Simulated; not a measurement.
# BeH2O2 (model structure) sheet: optical absorption, part 2 of 2

Aim: how much light one layer of BeH2O2 (model structure) absorbs, and at which energies. The cell was made here by substitution or stacking, whether or not such a phase is known.

DFT, PBE, plane-wave PAW, default files, scalar-relativistic, independent-particle optical response without local fields.

So far: The structure; Relaxation.

### 3. Ground state and bands

First the ground state: is it a metal or has it a gap?

This step: DFT, PBE, plane-wave PAW, default files, scalar-relativistic, ground state.

The cell differs from the one that the last finished run ended in (c 30.782 → 18.760 Å).

The input, input.yaml:

```yaml
crystal:
  lattice:
    - [2.7658638927, -0.005215965, 0.0]
    - [1.387588221, 2.3926197375, 0.0]
    - [0.0, 0.0, 18.76]
  atoms:
    - { symbol: O, position: [-0.0369737388, 0.028441555, 0.5489856516] }
    - { symbol: O, position: [0.629712657, 0.6951279508, 0.4510143484] }
    - { symbol: Be, position: [0.2964858057, 0.3616684063, 0.5] }
    - { symbol: H, position: [0.9628686688, 0.0285520747, 0.6003413084] }
    - { symbol: H, position: [0.6296021373, 0.6952855432, 0.3996586916] }
kpoints:
  mp_grid: { grid: [11, 11, 1] }
  band_path:
    path:
      - [0.0, 0.0, 0.0]
      - [0.33332214, -0.33332214, 0.0]
      - [0.66667786, 0.33332214, 0.0]
      - [0.5, 0.5, 0.0]
      - [0.0, 0.0, 0.0]
    npoints: 15
scf:
  occupations: { method: fermi_dirac, width: 0.05 }
  n_extra_bands: 9
hamiltonian:
  xc: pbe
  pseudopotentials: { kind: paw }
output:
  forces: true
  stress: true
  populations: true
  write_bands: true
  write_density: true
  write_potential: true
  elf: true
  volumetric_format: npy
```

On the command line:

```sh
dft run input.yaml --threads 4 --pin off --max-ram 8192MiB --backend cpu --events-out ev --progress --plain --runs-dir out
```

Numbers of over 12 decimals in the logs are rounded to 6 here.

Output:

```text
[...]
Crystal: 5 atoms, lattice volume = 124.283 Å³
Basis set: ecut = 420 eV, 2439 PW (Γ), exchange–correlation on 40×40×256 points (8 copies of the dense FFT grid, shifted against one another)
Bands: 17, of which v1, the nominal top of the filled ones, is band 8 counted from 1 (7 counted from 0)
Symmetry: 2 space group operations
[...]
k-points: 36 of 121 (time reversal used)
[...]
SCF iter   1: F=—  HF=-1261.617625 eV  |F-HF|=—  |Δ(HF+E_count)|=         —  Δρ=1.56e-3  dr2=6.01e-3  ethr=1.77e-3  ⟨swp⟩=6.2  Hψ=3878  notcnv=0  defer=13
[...]
SCF iter   6: F=-1261.616073 eV  HF=-1261.616073 eV  |F-HF|=4.53e-8  |Δ(HF+E_count)|=   1.18e-6  Δρ=1.04e-5  dr2=8.88e-8  ethr=6.25e-10  ⟨swp⟩=16.2  Hψ=5161  notcnv=0
SCF 1 converged in 6 iterations: F = -1261.616073 eV  dr2 = 8.88e-8
[...]
NSCF: frozen V_eff on 61 k-points
WARN: The output density's exchange-correlation potential varies sharply where the density is thin. Do not read a vacuum level from v_tot or v_xc, or from such a field of the output density. On a cell that repeats whose density bears no net charge and no dipole along the vacuum's axis use v_es (v_loc + v_h of the components); under efield.dipole_correction with no amplitude use v_es + v_field, which holds any externa [...]
SCF converged after 6 iterations
Free energy (F): -1261.616073 eV
[...]
Internal energy: -1261.616073 eV  (E = F + TS)
E sigma→0 (E₀):  -1261.616073 eV
Fermi energy:    -0.485470 eV
[...]
--- Forces (eV/Å), atoms counted from 1 ---
  atom   1  O     -0.00002086     0.00000105    -0.00182768
  atom   2  O      0.00000959     0.00001855     0.00182768
  atom   3  Be    -0.00007995     0.00013910    -0.00000000
  atom   4  H      0.00007874    -0.00005897    -0.00076162
  atom   5  H      0.00001132    -0.00009772     0.00076162
  max |Σ_I F_I| component: 2.01e-6 eV/Å
--- Stress (GPa, compression-positive) ---
       -0.010715      -0.000653       0.000128
       -0.000653      -0.009955       0.000074
        0.000128       0.000074      -0.009853
  P = ⅓ Tr σ = -0.0102 GPa (-0.102 kbar)
--- Band table (eV; the first three rows and the last of 36) ---
  k-point 0: bands = [... 4 lower, -2.2071, -2.2067, -1.8636, -1.8635, 0.6608, 1.0305, 2.0133, 2.9383, ... 5 higher]
  k-point 1: bands = [... 4 lower, -2.7436, -2.4442, -2.1161, -1.7801, 0.9027, 1.2157, 2.2338, 3.1399, ... 5 higher]
  k-point 2: bands = [... 4 lower, -3.7681, -2.8749, -2.8701, -1.7529, 1.5473, 1.7646, 2.8835, 3.7382, ... 5 higher]
  k-point 35: bands = [... 4 lower, -5.2586, -5.0054, -3.9069, -2.2615, 5.9266, 6.3087, 7.0966, 7.2344, ... 5 higher]
--- Löwdin populations: 5 sites ---
  site symbol       q [e]
     0      O      6.9901
     1      O      6.9901
     2     Be      0.4354
     3      H      0.6365
     4      H      0.6365
  spilling = 0.019460 (of n_electrons = 16.000000)
```

The job ended after 2.6 s (4 threads of Intel Xeon Platinum 8488C (Sapphire Rapids), shared host; peak memory 0.58 GiB).

In the SCF lines HF is the Harris–Foulkes energy and dr2 the Hartree energy of the density residual, in eV; the loop may stop once dr2 is under the threshold and the program's other checks hold. Hψ counts applications of the Hamiltonian.

Numbers from this step:

| Item | Value |
| --- | --- |
| free energy | -1261.6161 eV |
| Fermi energy | -0.4855 eV |
| gap by band count | 2.414 eV |
| electrons | 16 |
| symmetry operations | 2 |
| gap on the k-mesh | 2.414 eV |
| gap on the path | 2.410 eV |
| least direct gap on the path | 2.524 eV |

There is a gap, 2.41 eV on the path, so no carriers' term is needed.

The electronic bands at the labelled points (eV, zero at the Fermi level; v1 is the highest filled band, c1 the lowest empty one):

```csv
point,v4,v3,v2,v1,c1,c2,c3,c4
Γ,-1.72,-1.72,-1.38,-1.38,1.15,1.52,2.50,3.42
0.47 of the way,-3.87,-3.79,-2.23,-1.85,3.01,3.11,4.39,5.18
X,-5.35,-3.85,-3.46,-3.46,7.76,7.76,9.35,9.51
0.47 of the way,-4.68,-4.59,-3.37,-1.52,6.24,6.70,7.44,7.58
A1,-5.35,-3.85,-3.46,-3.46,7.76,7.76,9.35,9.51
0.53 of the way,-4.95,-4.38,-3.49,-2.23,6.74,6.98,7.87,8.01
Y,-4.67,-4.59,-3.36,-1.50,6.22,6.69,7.43,7.57
0.53 of the way,-3.83,-2.91,-2.63,-1.30,2.54,2.73,3.92,4.74
Γ,-1.72,-1.72,-1.38,-1.38,1.15,1.52,2.50,3.42
```

Electrostatic potential energy in the ca plane at fractional y = 0.028, with atoms of O and H within 0.2 Å of it. With pseudopotentials it is smooth inside the atoms' cores, unlike the true potential.

Values in eV, 5 rows by 16 columns, each cell a mean:
```
  2   2   2   2   2   2   3   3 -15 -19  -1   2   2   2   2   2
  2   2   2   2   2   2   2   1  -3   0   1   2   2   2   2   2
  2   2   2   2   2   2   1  -2  -2   3   2   2   2   2   2   2
  2   2   2   2   2   2   2   1  -3   0   1   2   2   2   2   2
  2   2   2   2   2   2   3   3 -15 -19  -1   2   2   2   2   2
```
Atoms in or near the plane, at fractional coordinates: O at (0.55, 0.96), H at (0.60, 0.96).

ELF in the ca plane at fractional y = 0.028, with atoms of O and H within 0.2 Å of it. It is the smooth field of the valence electrons, not physical close to the nuclei.

Ten even steps from '0' (0.00) to '9' (0.95), each cell a mean:
```
00000000000000000000005757997200000000000000
00000000000000000012214887774100000000000000
00000000000000001235532675321000000000000000
00000000000000002347861221000000000000000000
00000000000000002347861121000000000000000000
00000000000000001135632675321000000000000000
00000000000000000001204887774100000000000000
00000000000000000000005757997200000000000000
```
Atoms in or near the plane, at fractional coordinates: O at (0.55, 0.96), H at (0.60, 0.96).

### 4. Spectrum

With the density converged, the vertical transitions are summed over the zone.

This step: DFT, PBE, plane-wave PAW, default files, scalar-relativistic, independent-particle optical response without local fields.

input.yaml, the sections that differ from step 3:

```yaml
kpoints:
  mp_grid: { grid: [11, 11, 1] }
scf:
  occupations: { method: fixed }
output:
  optics:
    e_range: [0, 12]
    de: 0.05
    sigma: 0.1
    nscf_kmesh: { grid: [16, 16, 1] }
    bands: { spectra_wanted_up_to: 12 }
# crystal, hamiltonian: as in step 3
```

Output:

```text
[...]
Crystal: 5 atoms, lattice volume = 124.283 Å³
Basis set: ecut = 420 eV, 2439 PW (Γ)
Bands: 13, of which v1, the nominal top of the filled ones, is band 8 counted from 1 (7 counted from 0)
Symmetry: 2 space group operations
[...]
k-points: 36 of 121 (time reversal used)
[...]
SCF iter   1: F=—  HF=-1261.617946 eV  |F-HF|=—  |Δ(HF+E_count)|=         —  Δρ=1.49e-3  dr2=5.87e-3  ethr=1.77e-3  ⟨swp⟩=4.6  Hψ=2381  notcnv=0  defer=105
[...]
SCF iter   9: F=-1261.616211 eV  HF=-1261.616211 eV  |F-HF|=3.64e-12  |Δ(HF+E_count)|=  4.09e-12  Δρ=1.24e-8  dr2=1.11e-13  ethr=1.00e-12  ⟨swp⟩=10.2  Hψ=2403  notcnv=0
SCF 1 converged in 9 iterations: F = -1261.616211 eV  dr2 = 1.11e-13
[...]
output.optics: what the bands over the 28 summed would add to eps1, eps2 and the energy-loss function is held between a lower and an upper bound (9 Lanczos steps). eps1, eps2 and their loss function (loss_summed_bands) are given on every row as the summed bands alone make them. Along an axis, on a row where the two bounds hold the loss function to about 1 % of the greater of itself and 0.5 % of |1/eps|, its cell (loss_completed) is given, with the completed eps1 and eps2 that it is formed of (a cell that is left empty reads nan in the table and null in the record). The two bounds hold it so along every axis on all 241 rows up to 12.000 eV. [rest of the remark cut]
SCF converged after 9 iterations
Free energy (F): -1261.616211 eV
[...]
Internal energy: -1261.616211 eV  (E = F + TS)
E sigma→0 (E₀):  -1261.616211 eV
Fermi energy:    -1.752514 eV
[...]
--- Band table (eV; the first three rows and the last of 36) ---
  k-point 0: bands = [... 4 lower, -2.2068, -2.2065, -1.8633, -1.8632, 0.6630, 1.0339, 1.9807, 2.9300, ... 1 higher]
  k-point 1: bands = [... 4 lower, -2.7433, -2.4439, -2.1158, -1.7798, 0.9049, 1.2191, 2.2011, 3.1318, ... 1 higher]
  k-point 2: bands = [... 4 lower, -3.7678, -2.8747, -2.8698, -1.7526, 1.5495, 1.7677, 2.8508, 3.7307, ... 1 higher]
  k-point 35: bands = [... 4 lower, -5.2583, -5.0051, -3.9065, -2.2613, 5.9274, 6.3098, 7.0985, 7.2369, ... 1 higher]
```

Run time: 10 s. Hardware: 4 threads; peak memory 0.84 GiB; 38 s of CPU time.

Read-outs, printed or worked out from the files:

- static polarisability along x: 0.7737 Å
- onset (0.5 % absorbance, or the direct gap if higher): 2.526 eV
- strongest absorbance peak: 11.35 eV
- peak absorbance: 6.855 %
- least direct gap on the mesh: 2.526 eV
- bands summed: 28
- spectra valid up to: 16.38 eV
- program's estimate of the k-sum error in Im epsilon: 0.15 %
- electrons in the f-sum: 7.044

Table of absorbance of the free sheet, E ∥ x or y by photon energy; read off at these points:

photon energy (eV), absorbance of the free sheet, E ∥ x or y (%) and a bar:
```
    2.250       0.00 
    2.500       0.39 ##
    2.750       0.65 ###
    3.000       0.53 ##
    3.250       0.50 ##
    3.500       0.45 ##
    3.750       0.41 ##
    4.000       0.49 ##
    4.250       0.43 ##
    4.500       0.39 ##
    4.750       0.38 ##
    5.000       0.41 ##
    5.250       0.45 ##
    5.500       0.43 ##
    5.750       0.86 ####
    6.000       0.77 ###
    6.250       0.72 ###
    6.500       0.70 ###
    6.750       0.69 ###
    7.000       0.70 ###
    7.250       0.77 ###
    7.500       1.01 ####
    7.750       1.47 ######
    8.000       1.17 #####
    8.250       1.05 #####
    8.500       1.29 ######
    8.750       1.76 ########
    9.000       1.70 #######
    9.250       2.16 #########
    9.500       3.64 ################
    9.750       4.20 ##################
   10.000       4.05 ##################
   10.250       3.97 #################
   10.500       4.03 ##################
   10.750       4.25 ###################
   11.000       4.49 ####################
   11.250       6.15 ###########################
   11.350       6.85 ##############################
   11.500       6.41 ############################
   11.750       6.34 ############################
   12.000       6.74 ##############################
```

The Im polarisability per area, E ∥ x or y by photon energy; read off at these points:

```csv
photon energy (eV),"Im polarisability per area, E ∥ x or y (Å)"
2.250,4.1e-5
2.500,0.245
2.600,0.474
2.750,0.373
3.000,0.281
3.250,0.241
3.500,0.201
3.750,0.173
4.000,0.194
4.250,0.158
4.500,0.138
4.750,0.127
5.000,0.128
5.250,0.134
5.500,0.125
5.750,0.236
6.000,0.203
6.250,0.183
6.500,0.171
6.750,0.163
7.000,0.159
7.250,0.167
7.500,0.213
7.750,0.302
8.000,0.232
8.250,0.202
8.500,0.242
8.750,0.322
9.000,0.302
9.250,0.375
9.500,0.625
9.750,0.707
10.000,0.664
10.250,0.635
10.500,0.629
10.750,0.650
11.000,0.673
11.250,0.917
11.350,1.02
11.500,0.938
11.750,0.907
12.000,0.949
```

Re polarisability per area, E ∥ x or y against photon energy:

```csv
photon energy (eV),"Re polarisability per area, E ∥ x or y (Å)"
0.00,0.774
0.25,0.775
0.50,0.778
0.75,0.783
1.00,0.790
1.25,0.802
1.50,0.817
1.75,0.840
2.00,0.878
2.25,0.955
2.50,1.21
2.75,0.776
3.00,0.731
3.25,0.711
3.50,0.690
3.75,0.719
4.00,0.690
4.25,0.690
4.50,0.704
4.75,0.728
5.00,0.747
5.25,0.764
5.50,0.800
5.75,0.824
6.00,0.760
6.25,0.765
6.50,0.779
6.75,0.801
7.00,0.832
7.25,0.882
7.50,0.921
7.75,0.877
8.00,0.863
8.25,0.918
8.50,1.06
8.75,0.988
9.00,1.06
9.25,1.15
9.50,1.23
9.75,1.03
10.00,0.939
10.25,0.932
10.50,0.953
10.75,0.986
11.00,1.04
11.25,1.17
11.50,0.887
11.75,0.906
12.00,0.882
```

The absorbance of the free sheet, E ∥ x or y has its highest peak at 11.3 eV. 

### 5. Static response with local fields

A static field by perturbation theory: the induced potential is included, and the Born charges come with it.

This step: DFT, PBE, plane-wave PAW, default files, scalar-relativistic, static field response by perturbation theory with local fields.

Edit input.yaml of step 4 so:

```diff
@@ -11,2 +11,3 @@
     - { symbol: H, position: [0.6296021373, 0.6952855432, 0.3996586916] }
+  periodic: [true, true, false]
 kpoints:
@@ -18,8 +19,2 @@
   pseudopotentials: { kind: paw }
-output:
-  optics:
-    e_range: [0, 12]
-    de: 0.05
-    sigma: 0.1
-    nscf_kmesh: { grid: [16, 16, 1] }
-    bands: { spectra_wanted_up_to: 12 }
+dielectric: {}
```

Output:

```text
[...]
Warning: crystal.symmetry: narrowed to the stabiliser of the run's FFT grids — unitary ops 2 → 1. A dielectric: run reduces its k-points by its symmetry operations and, unless it solves one direction alone, fills in the field directions that it does not solve by them, which is exact only for operations that map its FFT grids onto themselves: under any other, a row that it fills in would bear another direction's share of the grids' error, or an atom's Born charges a like atom's. Excluded: 1 operation. The run can therefore solve more perturbations, solve them on more k-points, or both, and cost more. [rest of the remark cut]
[...]
Crystal: 5 atoms, lattice volume = 207.555 Å³
Basis set: ecut = 420 eV, 4065 PW (Γ), exchange–correlation on 40×40×432 points (8 copies of the dense FFT grid, shifted against one another)
Bands: 13, of which v1, the nominal top of the filled ones, is band 8 counted from 1 (7 counted from 0)
Symmetry: 2 space group operations
k-points: 61 of 121 (irreducible under 1 space group operation, time reversal used)
[...]
SCF iter   1: F=—  HF=-1261.617729 eV  |F-HF|=—  |Δ(HF+E_count)|=         —  Δρ=1.16e-3  dr2=5.92e-3  ethr=1.77e-3  ⟨swp⟩=5.1  Hψ=4111  notcnv=0  defer=176
[...]
SCF iter   8: F=-1261.616027 eV  HF=-1261.616027 eV  |F-HF|=4.14e-11  |Δ(HF+E_count)|=  1.15e-10  Δρ=1.49e-7  dr2=2.03e-11  ethr=1.00e-12  ⟨swp⟩=11.6  Hψ=5383  notcnv=0
SCF 1 converged in 8 iterations: F = -1261.616027 eV  dr2 = 2.03e-11
[...]
DFPT response loops at Γ: preconditioner auto → none (the input reference at scf.mixing.eps_inf says where Resta's filter doesn't serve); β = 0.50; Broyden in place of MSR1
── the response to a field inside a basis, on 12×12×1 k-points: an SCF that follows is theirs, and a resumed run solves both again ──
Bands: 9, of which v1, the nominal top of the filled ones, is band 8 counted from 1 (7 counted from 0)
k-points: 72 of 144 (irreducible under 1 space group operation, time reversal used)
[...]
Eigensolver: Dense (72 Hₖ)
SCF iter   1: F=—  HF=-1261.620481 eV  |F-HF|=—  |Δ(HF+E_count)|=         —  Δρ=2.03e-4  dr2=1.91e-5  ethr=1.00e-1
[...]
SCF iter   4: F=-1261.620486 eV  HF=-1261.620486 eV  |F-HF|=4.53e-8  |Δ(HF+E_count)|=   1.29e-7  Δρ=6.02e-6  dr2=8.16e-8  ethr=1.07e-8
SCF 1 converged in 4 iterations: F = -1261.620486 eV  dr2 = 8.16e-8
[...]
SCF converged after 8 iterations
Free energy (F): -1261.616027 eV
[...]
Internal energy: -1261.616027 eV  (E = F + TS)
E sigma→0 (E₀):  -1261.616027 eV
Fermi energy:    -3.540094 eV
[...]
--- Band table (eV; the first three rows and the last of 61) ---
  k-point 0: bands = [... 4 lower, -3.9942, -3.9939, -3.6508, -3.6507, -1.1217 (-1.1217°), -0.7693 (-0.7694°), 0.2523, 0.3005, ... 1 higher]
  k-point 1: bands = [... 4 lower, -4.5309, -4.2315, -3.9034, -3.5675, -0.8795 (-0.8795°), -0.5830 (-0.5831°), 0.4710, 0.5127, ... 1 higher]
  k-point 2: bands = [... 4 lower, -5.5553, -4.6622, -4.6574, -3.5402, -0.2352 (-0.2352°), -0.0309 (-0.0310°), 1.1204, 1.1491, ... 1 higher]
  k-point 60: bands = [... 4 lower, -7.0457, -6.7931, -5.6944, -4.0491, 4.1399, 4.5215, 5.3117 (5.3117°), 5.4472, ... 1 higher]
  ° read free of the cell's end (the report's vacuum.weakly_bound_levels)
--- Dielectric response (ions clamped): 3 representative field directions + reference, inside a basis on a mesh of 144 k-points (Σ response iterations 15) ---
  ε∞ (high-frequency dielectric tensor):
        1.305531     0.000009    -0.000004
        0.000009     1.305520    -0.000002
       -0.000004    -0.000002     1.117855
  α∞ (the layer's polarisability for a field applied outside it; Å, Gaussian; ε∞ is over the cell's 31.330 Å):
        0.761729     0.000024    -0.000010
        0.000024     0.761701    -0.000006
       -0.000010    -0.000006     0.293828
  Born effective charges Z* (e; rows j = field, columns β = displacement):
    site 0:
        -1.50949    0.00013   -0.00023
         0.00016   -1.50946    0.00011
        -0.00009    0.00005   -0.28308
    site 1:
        -1.50935    0.00007   -0.00002
         0.00004   -1.50961   -0.00025
        -0.00000   -0.00010   -0.28308
    site 2:
         2.31047   -0.00010    0.00002
        -0.00010    2.31058    0.00001
         0.00002    0.00001    0.55939
    site 3:
         0.35420   -0.00004    0.00022
        -0.00008    0.35423   -0.00011
         0.00008   -0.00006    0.00339
    site 4:
         0.35417   -0.00007    0.00001
        -0.00002    0.35426    0.00024
        -0.00001    0.00010    0.00339
  Z* charge neutrality: 2.269e-3 e pre-enforcement
  solved inside a basis spanned on kpoints, on 12×12×1 k-points, its susceptibility summed on 16×16×1: ε∞ is read to err by 1.9e-3, Z* by 8.8e-3 e (field_mesh: kpoints solves on kpoints); Z* is corrected for what the basis lacks
```

Elapsed: 21 s, on 4 threads; peak memory 1.1 GiB.

Numbers from this step:

```
static polarisability along x : 0.7617 Å
```

Polarisability per area with local fields (Å):

```
0.7617 0.0000 0.0000
0.0000 0.7617 0.0000
0.0000 0.0000 0.2938
```

Diagonal elements. Born, by row:

```csv
atom,Z*xx (e),Z*yy (e),Z*zz (e)
O1,-1.509,-1.509,-0.283
O2,-1.509,-1.51,-0.283
Be3,2.31,2.311,0.559
H4,0.354,0.354,0.003
H5,0.354,0.354,0.003
```

The principal values of the polarisability per area with local fields are 0.2938, 0.7617 and 0.7617 Å.

### 6. Results

```yaml
gap_on_the_path: 2.41 eV
least_direct_gap_on_the_path: 2.52 eV
static_polarisability_along_x: 0.774 Å
onset_0p5_absorbance_or_the_direct_gap_if_higher: 2.53 eV
strongest_absorbance_peak: 11.4 eV
peak_absorbance: 6.85 %
static_polarisability_along_x_static_response_with_local_fields: 0.762 Å
```

**Reading.** At this level (PBE, independent particles) the BeH2O2 sheet has a static in-plane polarisability of 0.77 Å (0.76 Å with local fields) and absorbs 0.0 % of green light at normal incidence. The gap is indirect (2.41 eV), so absorption without phonons can begin only at the direct gap of 2.52 eV. In the base run the highest peak of the absorbance is 6.9 % of normally incident light, at 11.35 eV (E ∥ x, up to 12 eV). With local fields and the functional's kernel the static response is 0.762 against 0.774 for independent particles (-2 %). In the base spectrum excitons and phonon-assisted transitions are missing, and so are local fields; PBE gaps are as a rule too small, which pulls the onset down and the polarisability up. In the base run ε includes the program's bounded estimate of what the bands above those summed add. In the base run the cell is 18.8 Å high, and the in-plane polarisability is (ε − 1) times that height over 4π; a run in another cell uses its own height.

[Logs are printed without paths, hosts, clocks, repeated set-up lines and the standing remarks that a program may print on its own settings, such as how far it seeks lower states.]

[Hosts, paths, dates, database ids (printed as entryN), source tags and the programs' standing remarks are cut or masked in the printed files.]
